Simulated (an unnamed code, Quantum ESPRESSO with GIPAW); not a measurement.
# From a field gradient to a quadrupolar line: 17O in AlPO4

A plane-wave PAW calculation (PBEsol, the unnamed code) gives this electric field gradient, in 10²¹ V/m² and Cartesian axes, at one O site of AlPO4 (atom 7; bridging Al-O-P, 139°; site symmetry 1):

```
     -0.9987       -3.8601        6.8362
     -3.8601       -1.1691       -4.5654
      6.8362       -4.5654        2.1678
```

17O has spin 5/2, Q = -0.02558 barn and |γ|/2π = 5.7742 MHz/T. The cell is the P3_121 form of a database entry, atoms relaxed, static and at 0 K. The PAW files were made for PBE.

**Task.** Find C_Q, η_Q and ν_Q, and the shift and width of the central transition under fast MAS at 16.4 T and 20 T.

1. The tensor is symmetric and traceless. Its eigenvalues, ordered by size, are V_xx = -4.1844, V_yy = -6.4446 and V_zz = 10.6290.

2. η_Q = (V_xx − V_yy)/V_zz = 0.213.

3. C_Q = eQV_zz/h. One unit of 10²¹ V/m² with one barn gives 24.18 MHz, so C_Q = 24.18 × −0.02558 × 10.6290 = -6.574 MHz. A spectrum shows its size, not its sign.

4. ν_Q = 3C_Q/[2I(2I−1)] = 0.986 MHz in size, and P_Q = |C_Q|√(1 + η²/3) = 6.624 MHz.

5. The resonances lie at ν0 = 94.70 and 115.48 MHz, so ν_Q/ν0 is 0.010 at most and second order holds. The centre of gravity moves by δ_Q = −(3/40)(P_Q/ν0)² F × 10⁶ ppm, with F = [I(I+1) − 3/4]/[I²(2I−1)²] = 0.08: -29.4 ppm at 16.4 T and -19.7 ppm at 20 T.

6. Summing the second-order term over orientations gives a full width of 66.4 ppm (6.3 kHz) and 44.7 ppm (5.2 kHz). In ppm both fall as 1/B²: (16.4/20)² = 0.672. The spinning rate must pass the static width for this shape to show cleanly.

Cost of the run (unnamed code, SCF and fields at the nuclei, PBEsol, AlPO4, 18 atoms, k-mesh 4×4×2, cutoff 420 eV): 1.4 s of wall time on 8 threads of Arm Neoverse V1, shared host.

[Banner, clock, file and message-heading lines were taken out of the pw.x and gipaw.x logs.]

[Logs are printed without paths, hosts, clocks, repeated set-up lines and the standing remarks that a program may print on its own settings, such as how far it seeks lower states.]

[Hosts, paths, dates, database ids (printed as entryN), source tags and the programs' standing remarks are cut or masked in the printed files.]

[This study's Quantum ESPRESSO runs used a patched development version (8.0dev).]
